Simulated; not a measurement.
**MgO (Periclase): convergence and level of theory in optics**

Aim: to see which settings the spectrum of MgO (Periclase) depends on, and what each costs. The cell comes from an older database entry, whose edges can differ from later determinations, mostly by under a per cent.

Method: DFT, PBE, plane-wave PAW, default files, scalar-relativistic, independent-particle optical response without local fields.

The database entry behind the starting cell differs from later determinations by our own check (about 0.1 % long), so it need not match the best structure at ambient conditions.

**1. Starting point**

It takes space group Fm-3m (No. 225, cubic). Conventional cell: a = 4.217 Å, b = 4.217 Å, c = 4.217 Å, α = 90.00°, β = 90.00°, γ = 90.00°. Mg has 6 O at 2.11 Å nearest. O has 6 Mg at 2.11 Å nearest. Farther neighbours and most contacts between anions are not listed.

Structure file:

```cif
data_structure
_symmetry_space_group_name_H-M 'Fm-3m'
_symmetry_Int_Tables_number 225
_cell_length_a 4.2170
_cell_length_b 4.2170
_cell_length_c 4.2170
_cell_angle_alpha 90.000
_cell_angle_beta 90.000
_cell_angle_gamma 90.000
_cell_volume 74.99
loop_
_atom_site_label
_atom_site_type_symbol
_atom_site_symmetry_multiplicity
_atom_site_Wyckoff_symbol
_atom_site_fract_x
_atom_site_fract_y
_atom_site_fract_z
_atom_site_occupancy
Mg1 Mg 4 a 0.00000 0.00000 0.00000 1
O1 O 4 b 0.50000 0.00000 0.00000 1
```

**2. Spectrum**

With the density converged, the vertical transitions are summed over the zone.

Input file input.yaml:

```yaml
crystal:
  lattice:
    - [0.0, 2.1085, 2.1085]
    - [2.1085, 0.0, 2.1085]
    - [2.1085, 2.1085, 0.0]
  atoms:
    - { symbol: Mg, position: [0.0, 0.0, 0.0] }
    - { symbol: O, position: [0.5, 0.5, 0.5] }
kpoints:
  mp_grid: { grid: [9, 9, 9] }
scf:
  occupations: { method: fixed }
hamiltonian:
  xc: pbe
  pseudopotentials: { kind: paw }
output:
  optics:
    e_range: [0, 20]
    de: 0.05
    sigma: 0.1
    nscf_kmesh: { grid: [12, 12, 12] }
    bands: { spectra_wanted_up_to: 20 }
```

Launch:

```
$ dft run input.yaml --threads 4 --pin off --max-ram 8192MiB --backend cpu --events-out ev --progress --plain --runs-dir out
```

Numbers of over 12 decimals in the logs are rounded to 6 here.

What it wrote:

```text
[...]
Crystal: 2 atoms, lattice volume = 18.748 Å³
Basis set: ecut = 420 eV, 339 PW (Γ)
Bands: 12, of which v1, the nominal top of the filled ones, is band 8 counted from 1 (7 counted from 0)
[...]
Space group: Fm-3m (ITA 225), of the structure as read, at distance tolerance 2.7e-5 Å
k-points: 35 of 729
[...]
preconditioner: auto → none  [insulator: Δε(μ)=4.708 eV  Ē_g=18.502 eV  n_scr=8 (ndim 8)  ℏωp=24.3 eV  f_vac=0.000  ε∞_Penn≈2.7]
[...]
SCF 1 converged in 7 iterations: F = -2494.132838 eV  dr2 = 1.80e-12
[...]
SCF converged after 7 iterations
Free energy (F): -2494.132838 eV
[...]
Fermi energy:    8.091387 eV
[...]
(head of the table of spectra)
# eps_inf(xx yy zz) = 3.262330 3.262330 3.262330
# eps_inf_bands = all
# eps_inf_summed_bands(xx yy zz) = 3.189190 3.189190 3.189190
# eps_inf_completed(xx yy zz) = 3.262330 3.262330 3.262330
# k_sum = mesh_cells
# eps2_relative_error = 0.0005
# eps_inf_relative_error = 0.0038
# f_sum_n_eff(xx yy zz) = 7.083268 7.083268 7.083268 of n_electrons = 16.000000
# f_sum_n_eff_momentum_only(xx yy zz) = 5.781353 5.781353 5.781353
# n_bands = 19
# n_bands_set_by = photon_energy
# valid_up_to_ev = 31.823257
# evaluated_top_ev = 111.050000
# all_electron_strengths = true
# band_completion = completed
# lanczos_steps = 7
# wanted_up_to_ev = 20.000000
# change_inside_cells = 0.0006 (estimated)
```

Wall time 4 s (4 threads of Arm Neoverse V1, shared host); peak memory 0.56 GiB; 14 s of CPU time.

Numbers from this step:

```
electronic dielectric constant ε∞, mean over x, y and z (by symmetry where fewer were run) : 3.262
absorption onset, first axis (α over 10⁴ cm⁻¹, or the direct gap if that lies higher)      : 4.709 eV
main peak of Im epsilon, first axis                                                        : 10.99 eV
least direct gap on the mesh                                                               : 4.709 eV
bands summed                                                                               : 19
spectra valid up to                                                                        : 31.82 eV
program's estimate of the k-sum error in Im epsilon                                        : 0.05 %
electrons in the f-sum                                                                     : 7.083
```

Table of Im ε, any direction by photon energy; read off at these points:

photon energy (eV), Im ε, any direction and a bar:
```
     4.50       0.00 
     5.00       0.51 ###
     5.50       0.79 ####
     6.00       0.96 #####
     6.50       1.10 ######
     7.00       1.25 ######
     7.50       1.44 #######
     8.00       1.79 #########
     8.50       3.16 ################
     8.65       3.73 ###################
     9.00       3.42 #################
     9.50       3.03 ###############
    10.00       2.78 ##############
    10.50       3.15 ################
    11.00       5.97 ##############################
    11.50       4.30 ######################
    12.00       3.24 ################
    12.50       2.87 ##############
    13.00       2.90 ###############
    13.50       1.84 #########
    14.00       2.70 ##############
    14.50       2.40 ############
    15.00       3.61 ##################
    15.20       4.09 #####################
    15.50       3.42 #################
    16.00       2.55 #############
    16.50       2.69 ##############
    17.00       2.19 ###########
    17.50       2.24 ###########
    18.00       2.93 ###############
    18.50       1.39 #######
    19.00       0.95 #####
    19.50       0.68 ###
    20.00       0.62 ###
```

**3. Static response with local fields, r2SCAN**

Perturbation theory gives the static response with local fields and the functional's kernel, and it needs no empty bands.

This step: DFT, r2SCAN, plane-wave PAW, default files, scalar-relativistic, static field response by perturbation theory with local fields.

input.yaml, the sections that differ from step 2:

```yaml
hamiltonian:
  xc: r2scan
  pseudopotentials: { kind: paw }
dielectric: {}
# crystal, kpoints, scf: as in step 2
# output: removed
```

What it wrote:

```text
[...]
Crystal: 2 atoms, lattice volume = 18.748 Å³
Basis set: ecut = 500 eV, 531 PW (Γ), exchange–correlation on 96×96×96 points (64 copies of the dense FFT grid, shifted against one another)
Bands: 12, of which v1, the nominal top of the filled ones, is band 8 counted from 1 (7 counted from 0)
[...]
k-points: 75 of 729 (irreducible under 8 space group operations, time reversal used)
[...]
SCF 1 converged in 8 iterations: F = -2498.334247 eV  dr2 = 7.73e-13
[...]
DFPT response loops at Γ: preconditioner auto → none (the input reference at scf.mixing.eps_inf says where Resta's filter doesn't serve); β = 0.50; Broyden in place of MSR1
SCF converged after 8 iterations
Free energy (F): -2498.334247 eV
[...]
Fermi energy:    7.675273 eV
[...]
ε∞ (high-frequency dielectric tensor):
[...]
```

It took 3.3 s on 4 threads; peak memory 0.47 GiB.

Read-outs, printed or worked out from the files:

| Item | Value |
| --- | --- |
| electronic dielectric constant ε∞, mean over x, y and z (by symmetry where fewer were run) | 3.005 |

ε∞ with local fields:

```
3.00 0.00 0.00
0.00 3.00 0.00
0.00 0.00 3.00
```

Diagonal elements. Born, by row:

```
atom  Z*xx (e)  Z*yy (e)  Z*zz (e)
 Mg1     1.982     1.982     1.982
  O2    -1.982    -1.982    -1.982
```

The ε∞ with local fields is isotropic, 3.01.

**4. Norm-conserving files**

Norm-conserving potentials need a higher cutoff and treat the core region otherwise than PAW, so they check the potentials.

This step: DFT, PBE, plane waves, norm-conserving files, scalar-relativistic, independent-particle optical response without local fields.

input.yaml, the sections that differ from step 3:

```yaml
hamiltonian:
  xc: pbe
  pseudopotentials: { kind: nc }
output:
  optics:
    e_range: [0, 20]
    de: 0.05
    sigma: 0.1
    nscf_kmesh: { grid: [12, 12, 12] }
    bands: { spectra_wanted_up_to: 20 }
# crystal, kpoints, scf: as in step 3
# dielectric: removed
```

What it wrote:

```text
[...]
Crystal: 2 atoms, lattice volume = 18.748 Å³
Basis set: ecut = 1240 eV, 1837 PW (Γ)
Bands: 12, of which v1, the nominal top of the filled ones, is band 8 counted from 1 (7 counted from 0)
[...]
k-points: 35 of 729
[...]
SCF 1 converged in 7 iterations: F = -2083.387662 eV  dr2 = 1.59e-9
[...]
SCF converged after 7 iterations
Free energy (F): -2083.387662 eV
[...]
Fermi energy:    8.002812 eV
[...]
(head of the table of spectra)
# eps_inf(xx yy zz) = 3.261970 3.261970 3.261970
# eps_inf_bands = all
# eps_inf_summed_bands(xx yy zz) = 3.195154 3.195154 3.195154
# eps_inf_completed(xx yy zz) = 3.261970 3.261970 3.261970
# k_sum = mesh_cells
# eps2_relative_error = 0.0007
# eps_inf_relative_error = 0.0039
# f_sum_n_eff(xx yy zz) = 7.384109 7.384109 7.384109 of n_electrons = 16.000000
# f_sum_n_eff_momentum_only(xx yy zz) = 8.474717 8.474717 8.474717
# n_bands = 20
# n_bands_set_by = photon_energy
# valid_up_to_ev = 32.893943
# evaluated_top_ev = 112.950000
# band_completion = completed
# lanczos_steps = 11
# wanted_up_to_ev = 20.000000
# change_inside_cells = 0.0005 (estimated)
```

Wall time 5.2 s (4 threads); peak memory 0.61 GiB; 19 s of CPU time.

Read-outs, printed or worked out from the files:

| Item | Value |
| --- | --- |
| electronic dielectric constant ε∞, mean over x, y and z (by symmetry where fewer were run) | 3.262 |
| absorption onset, first axis (α over 10⁴ cm⁻¹, or the direct gap if that lies higher) | 4.714 eV |
| least direct gap on the mesh | 4.714 eV |
| bands summed | 20 |
| spectra valid up to | 32.89 eV |
| program's estimate of the k-sum error in Im epsilon | 0.07 % |
| electrons in the f-sum | 7.384 |

The Im ε has structure finer than the step of the table below, so its rows give means over 1 eV, whole bins alone (the curve runs from 0 to 20 eV). Peaks (eV: height): base run 8.7: 3.73, 11.0: 5.97, 15.2: 4.09, 18.0: 2.93; norm-conserving files 8.7: 3.72, 11.0: 5.97, 15.2: 4.08, 17.9: 2.94.

The runs together. The Im ε by photon energy; means over each step:

```
photon energy (eV)  base run  norm-conserving files
                 4         0                      0
                 5     0.438                  0.434
                 6     0.952                  0.949
                 7      1.25                   1.25
                 8      1.92                   1.93
                 9      3.39                   3.38
                10      2.84                   2.83
                11      5.09                   5.08
                12      3.35                   3.34
                13      2.57                   2.57
                14      2.41                   2.41
                15      3.39                   3.39
                16      2.72                   2.72
                17      2.37                   2.37
                18      2.29                   2.28
                19     0.939                  0.930
```

ε∞ stays at 3.26, the least direct gap stays at 4.71 eV, the onset stays at 4.71 eV and the main peak stays at 11.0 eV, at 1.3 times the base run's time.

**5. Outcome**

| Item | Value |
| --- | --- |
| electronic dielectric constant ε∞, mean over x, y and z (by symmetry where fewer were run) (independent particles) | 3.26 |
| absorption onset, first axis (α over 10⁴ cm⁻¹, or the direct gap if that lies higher) | 4.71 eV |
| main peak of Im epsilon, first axis | 11.0 eV |
| electronic dielectric constant ε∞, mean over x, y and z (by symmetry where fewer were run) (static response with local fields, r2SCAN) | 3.01 |

**Reading.** ε∞ changes by under 1 % in “norm-conserving files”. Absorption passes 10⁴ cm⁻¹ from the direct gap on, 4.71 eV, in the ultraviolet, so the visible is passed. In the base spectrum excitons and phonon-assisted transitions are missing, and so are local fields; PBE gaps are as a rule too small, which pulls the onset down and ε∞ up. In the base run ε includes the program's bounded estimate of what the bands above those summed add.

[Logs are printed without paths, hosts, clocks, repeated set-up lines and the standing remarks that a program may print on its own settings, such as how far it seeks lower states.]

[Hosts, paths, dates, database ids (printed as entryN), source tags and the programs' standing remarks are cut or masked in the printed files.]
